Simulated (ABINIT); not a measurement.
# Quasiparticle gap of AlAs (F-43m) in ABINIT

How does a plane-wave GW calculation on AlAs (F-43m) run from the first input to the gap?

Program: ABINIT 10.8.3. Level of theory: PBE and many-body steps on it, plane waves. Results are calculated unless marked as measured.

**What was measured.**

- Gap 3.018 eV: lowest direct gap at Gamma; earlier measurement quoted from literature, technique not stated; 300 K; bulk crystal (pure AlAs, literature value used as model input) (quoted in “Simultaneous Measurement of Mid-Infrared Refractive Indices in Thin-Film Heterostructures: Methodology and Results for GaAs/AlGaAs”, 2023, arxiv:2301.08293).

Report form: the programs' logs are mostly left out.

**1. The starting structure**

The structure is cubic, space group F-43m (No. 216). Conventional cell: a = 5.661 Å, b = 5.661 Å, c = 5.661 Å, α = 90.00°, β = 90.00°, γ = 90.00°. Al has 4 As at 2.45 Å nearest. As has 4 Al at 2.45 Å nearest. Farther neighbours are not listed.

The cell and positions come from the Crystallography Open Database and are kept as given unless a step says otherwise.

**2. Ground state**

This step: ABINIT 10.8.3; DFT, PBE, plane waves, norm-conserving pseudopotentials.

The ground-state density comes first.

run.abi reads:

```
acell 3*1.0 Angstrom
rprim 
  0.000000000000 2.830400000000 2.830400000000
  2.830400000000 0.000000000000 2.830400000000
  2.830400000000 2.830400000000 -0.000000000000
ntypat 2
znucl 13 33
natom 2
typat 1 2
xred 
  0.000000000000 0.000000000000 0.000000000000
  0.250000000000 0.250000000000 0.250000000000
pp_dirpath "pseudos"
pseudos "Al.upf, As.upf"
ecut 44
ngkpt 6 6 6
nshiftk 1
shiftk 0 0 0
kptopt 1
chksymbreak 0
nband 18
occopt 1
tolvrs 1e-10
nstep 60
prtwf 0
optforces 0
optstress 0
indata_prefix "in"
outdata_prefix "out"
tmpdata_prefix "tmp"
```

Run with:

```sh
OMP_NUM_THREADS=1 mpirun -n 8 abinit run.abi > log
```

Elapsed: 8.7 s, on 8 MPI ranks of Arm Neoverse V1, shared host; peak memory 0.65 GiB.

Numbers from this step:

```
total energy               : -8370.2986 eV
gap                        : 1.436 eV
k of the valence top       : 0, 0, 0
k of the conduction bottom : 0.5, 0.5, 0
least direct gap           : 2.044 eV
```

The gap is indirect, with the least direct gap 0.61 eV higher.

**3. Bands along the symmetry lines**

The cheap functional maps the bands first; the places of the edges decide which points the dearer methods must see.

run.abi reads:

```
acell 3*1.0 Angstrom
rprim 
  0.000000000000 2.830400000000 2.830400000000
  2.830400000000 0.000000000000 2.830400000000
  2.830400000000 2.830400000000 -0.000000000000
ntypat 2
znucl 13 33
natom 2
typat 1 2
xred 
  0.000000000000 0.000000000000 0.000000000000
  0.250000000000 0.250000000000 0.250000000000
pp_dirpath "pseudos"
pseudos "Al.upf, As.upf"
ecut 44
iscf -2
irdden 1
kptopt 0
nkpt 50
kpt 
  0.00000000 0.00000000 0.00000000
  -0.06250000 -0.06250000 0.00000000
  -0.12500000 -0.12500000 0.00000000
  -0.18750000 -0.18750000 0.00000000
  -0.25000000 -0.25000000 0.00000000
  -0.31250000 -0.31250000 0.00000000
  -0.37500000 -0.37500000 0.00000000
  -0.43750000 -0.43750000 0.00000000
  -0.50000000 -0.50000000 0.00000000
  -0.48437500 -0.48437500 0.03125000
  -0.46875000 -0.46875000 0.06250000
  -0.45312500 -0.45312500 0.09375000
  -0.43750000 -0.43750000 0.12500000
  -0.42187500 -0.42187500 0.15625000
  -0.40625000 -0.40625000 0.18750000
  -0.39062500 -0.39062500 0.21875000
  -0.37500000 -0.37500000 0.25000000
  -0.37500000 0.00000000 0.37500000
  -0.32812500 0.00000000 0.32812500
  -0.28125000 0.00000000 0.28125000
  -0.23437500 0.00000000 0.23437500
  -0.18750000 0.00000000 0.18750000
  -0.14062500 0.00000000 0.14062500
  -0.09375000 0.00000000 0.09375000
  -0.04687500 0.00000000 0.04687500
  0.00000000 0.00000000 0.00000000
  0.00000000 0.00000000 0.06250000
  0.00000000 0.00000000 0.12500000
  0.00000000 0.00000000 0.18750000
  0.00000000 0.00000000 0.25000000
  0.00000000 0.00000000 0.31250000
  0.00000000 0.00000000 0.37500000
  0.00000000 0.00000000 0.43750000
  -0.00000000 -0.00000000 0.50000000
  -0.06250000 -0.03125000 0.46875000
  -0.12500000 -0.06250000 0.43750000
  -0.18750000 -0.09375000 0.40625000
  -0.25000000 -0.12500000 0.37500000
  -0.31250000 -0.15625000 0.34375000
  -0.37500000 -0.18750000 0.31250000
  -0.43750000 -0.21875000 0.28125000
  -0.50000000 -0.25000000 0.25000000
  -0.50000000 -0.28125000 0.21875000
  -0.50000000 -0.31250000 0.18750000
  -0.50000000 -0.34375000 0.15625000
  -0.50000000 -0.37500000 0.12500000
  -0.50000000 -0.40625000 0.09375000
  -0.50000000 -0.43750000 0.06250000
  -0.50000000 -0.46875000 0.03125000
  -0.50000000 -0.50000000 0.00000000
istwfk *1
nband 23
nbdbuf 5
tolwfr 1e-07
nstep 50
prtwf 0
prtvol 0
indata_prefix "in"
outdata_prefix "out"
tmpdata_prefix "tmp"
```

It took 12 s on 8 MPI ranks; peak memory 0.58 GiB; 94 s of CPU time.

Numbers from this step:

```
gap                        : 1.436 eV
k of the valence top       : 0, 0, 0
k of the conduction bottom : -0.5, -0.5, 0
least direct gap           : 2.044 eV
```

The gap is 1.436 eV, as in the run before at this level.

The electronic bands at the labelled points (eV, zero at the top of the highest filled band):

```
    point  band 10  band 11  band 12  band 13  band 14  band 15  band 16  band 17
        Γ   -11.87     0.00     0.00     0.00     2.04     4.29     4.29     4.29
  halfway   -11.10    -3.21    -1.34    -1.34     2.59     3.78     6.84     6.84
        X    -9.91    -5.43    -2.17    -2.17     1.44     2.30    10.32    10.32
  halfway    -9.90    -5.35    -2.71    -2.08     1.80     3.03     9.53     9.58
        U    -9.94    -5.17    -3.41    -1.80     2.24     4.98     8.18     8.33
jump to K    -9.94    -5.17    -3.41    -1.80     2.24     4.98     8.18     8.33
  halfway   -11.03    -3.68    -2.00    -0.46     3.71     4.97     5.18     5.93
        Γ   -11.87     0.00     0.00     0.00     2.04     4.29     4.29     4.29
  halfway   -11.30    -3.39    -0.48    -0.48     2.61     4.92     4.92     6.45
        L   -10.46    -5.57    -0.83    -0.83     2.14     4.69     4.69     7.76
  halfway   -10.20    -5.26    -2.69    -1.54     3.67     4.25     6.69     7.66
        W    -9.88    -5.08    -3.18    -2.82     4.33     5.65     5.71     6.07
  halfway    -9.89    -5.28    -2.69    -2.54     2.50     3.41     8.13     8.86
        X    -9.91    -5.43    -2.17    -2.17     1.44     2.30    10.32    10.32
```

**4. Empty states on the mesh, 4×4×4 mesh, 177 bands**

The sums over transitions need many empty states on a uniform mesh; this step solves for them.

run.abi reads:

```
acell 3*1.0 Angstrom
rprim 
  0.000000000000 2.830400000000 2.830400000000
  2.830400000000 0.000000000000 2.830400000000
  2.830400000000 2.830400000000 -0.000000000000
ntypat 2
znucl 13 33
natom 2
typat 1 2
xred 
  0.000000000000 0.000000000000 0.000000000000
  0.250000000000 0.250000000000 0.250000000000
pp_dirpath "pseudos"
pseudos "Al.upf, As.upf"
ecut 44
ngkpt 4 4 4
nshiftk 1
shiftk 0 0 0
kptopt 1
chksymbreak 0
irdden 1
istwfk *1
nband 177
prtvol 0
optdriver 6
gwr_task "HDIAGO"
paral_kgb 0
occopt 1
indata_prefix "in"
outdata_prefix "out"
tmpdata_prefix "tmp"
```

It took 59 s on 8 MPI ranks; peak memory 8.3 GiB; 7.9 min of CPU time.

Numbers from this step:

| Item | Value |
| --- | --- |
| gap | 1.436 eV |
| k of the valence top | 0, 0, 0 |
| k of the conduction bottom | 0.5, 0.5, 0 |
| least direct gap | 2.044 eV |
| k points computed | 8 |
| lowest point of the top converged band, above the valence top | 118.2026 eV |

On this mesh the gap is 1.436 eV.

**5. Screening, 4×4×4 mesh, 169 bands, screening to 179.6 eV**

The RPA dielectric matrix is built and inverted for each q.

This step: RPA screening on PBE, plane waves, norm-conserving pseudopotentials.

run.abi: that of step 4 with these lines changed.

```diff
@@ -20,10 +20,11 @@
 chksymbreak 0
-irdden 1
 istwfk *1
-nband 177
-prtvol 0
-optdriver 6
-gwr_task "HDIAGO"
-paral_kgb 0
 occopt 1
+irdwfk 1
+optdriver 3
+nband 169
+ecuteps 6.6
+inclvkb 2
+awtr 1
+symchi 1
 indata_prefix "in"
```

Wall time 32 s (8 MPI ranks); peak memory 1.9 GiB; 4.2 min of CPU time.

This step gave:

- ε∞ with local fields, on this mesh, along the program's q direction: 14.22
- the same without local fields: 15.96
- plasma frequency: 28.12 eV
- plane waves in the screening matrix: 259

Local fields lower ε∞ by 11 %. On a Γ-centred mesh this coarse the value itself is usually too large, while a short band sum pulls it down.

**6. Self-energy, 4×4×4 mesh, 169 bands, screening to 179.6 eV**

The self-energy is evaluated for the states that the input lists, and the levels follow from it, in one-shot runs by the linearised quasiparticle equation.

This step: G0W0 on PBE, plane waves, norm-conserving pseudopotentials.

run.abi: that of step 5 with these lines changed.

```diff
@@ -23,8 +23,29 @@
 irdwfk 1
-optdriver 3
+optdriver 4
 nband 169
+gwcalctyp 0
+ecutsigx 44
+symsigma 1
+nkptgw 8
+kptgw 
+  0.0000000000 0.0000000000 0.0000000000
+  0.2500000000 0.0000000000 0.0000000000
+  0.5000000000 0.0000000000 0.0000000000
+  0.2500000000 0.2500000000 0.0000000000
+  0.5000000000 0.2500000000 0.0000000000
+  -0.2500000000 0.2500000000 0.0000000000
+  0.5000000000 0.5000000000 0.0000000000
+  -0.2500000000 0.5000000000 0.2500000000
+bdgw 
+  11 17
+  11 17
+  11 17
+  11 17
+  11 17
+  11 17
+  11 17
+  11 17
 ecuteps 6.6
-inclvkb 2
-awtr 1
-symchi 1
+irdscr 1
+ppmodel 1
 indata_prefix "in"
```

Wall time 84 s (8 MPI ranks); peak memory 1.9 GiB; 11 min of CPU time.

This step gave:

| Property | Result |
| --- | --- |
| G0W0 gap on the mesh | 1.968 eV |
| starting gap on the mesh | 1.436 eV |
| k of the valence top | 0, 0, 0 |
| k of the conduction bottom | 0.5, 0.5, 0 |
| Z at the valence top | 0.786 |
| Z at the conduction bottom | 0.803 |
| least direct G0W0 gap on the computed points | 2.799 eV |

The gap on the mesh goes from 1.44 eV to 1.97 eV, a correction of +0.53 eV.

Limits: finite bands, cutoff and mesh; no spin-orbit coupling; coarse k mesh. v1 is the top filled band, c1 the lowest empty one. The levels before and after the correction (eV, zero at the valence-band top of each column):

```
           conduction bottom  valence top
Kohn-Sham               1.44         0.00
     G0W0               1.97         0.00
```

```
                       level  energy (eV)
Kohn-Sham            Γ v3-v1        0.000
Kohn-Sham               Γ c1        2.044
Kohn-Sham            Γ c2-c4        4.293
Kohn-Sham     (0.5 0.5 0) v3       -5.426
Kohn-Sham  (0.5 0.5 0) v2-v1       -2.173
Kohn-Sham     (0.5 0.5 0) c1        1.436
Kohn-Sham     (0.5 0.5 0) c2        2.301
Kohn-Sham  (0.5 0.5 0) c3-c4       10.325
     G0W0            Γ v3-v1        0.000
     G0W0               Γ c1        2.799
     G0W0            Γ c2-c4        4.978
     G0W0     (0.5 0.5 0) v3       -5.703
     G0W0  (0.5 0.5 0) v2-v1       -2.356
     G0W0     (0.5 0.5 0) c1        1.968
     G0W0     (0.5 0.5 0) c2        2.954
     G0W0  (0.5 0.5 0) c3-c4       10.998
```

**7. Where the time went**

Times are wall times on 8 MPI ranks of Arm Neoverse V1, shared host, good to a factor of about two.

```
                          step   time  share  memory (GiB)
                  ground state  8.7 s    4 %          0.65
bands along the symmetry lines   12 s    6 %          0.58
      empty states on the mesh   59 s   30 %           8.3
                     screening   32 s   16 %           1.9
                   self-energy   84 s   43 %           1.9
```

**8. Outcome**

```yaml
pbe_gap: 1.44 eV, indirect
g0w0_gap_on_the_mesh: 1.97 eV
gw_settings: 4×4×4 mesh, 169 bands, screening to 179.6 eV, Godby-Needs plasmon pole
known_limits: not at the basis limit; no spin-orbit coupling; coarse k mesh
```

**Reading.** G0W0 moves the gap on the mesh from 1.44 eV to 1.97 eV (+0.53 eV), with Z of 0.79 and 0.80 at the edges. Local fields lower the RPA ε∞ on this mesh from 15.96 to 14.22; a Γ-centred mesh this coarse tends to raise both, most where the direct gap is narrow, while a short band sum lowers them. Against experiment, by G0W0@PBE: the direct gap of 2.80 eV lies −0.22 eV from the measured 3.018 eV (direct, 300 K, quoted 2023). An exciton line or allowed optical edge lies below the quasiparticle gap by the binding energy; a forbidden edge can push the onset above it. The calculation has static nuclei and no excitons; a measured gap holds zero-point and thermal motion, which mostly lowers it. Bands and cutoff are finite, so the gap is not at the basis limit. The miss can reach some tenths of an eV and take either sign; the mesh is an error of its own. The 4×4×4 mesh is coarse for this cell, which bears on the long-range parts of exchange and screening. The many-body steps are scalar-relativistic: spin-orbit coupling is not in them.

[Paths, hosts, dates, memory and timing lines, banners, echoed tables and standing remarks are left out of the program output.]

[Logs are printed without paths, hosts, clocks, repeated set-up lines and the standing remarks that a program may print on its own settings, such as how far it seeks lower states.]

[Runs of the session that timed out or met a known fault of the program may be left out.]

[Hosts, paths, dates, database ids (printed as entryN), source tags and the programs' standing remarks are cut or masked in the printed files.]

[G0W0 gaps are taken among the corrected bands and points alone; a level outside them can change the order at an edge.]

[Where the unnamed code stands beside ABINIT at settings called matched, ABINIT's density can come from a denser mesh and the files from another edition; pairs whose starting gaps differed by over 0.03 eV were left out, so agreement reads better than it is.]
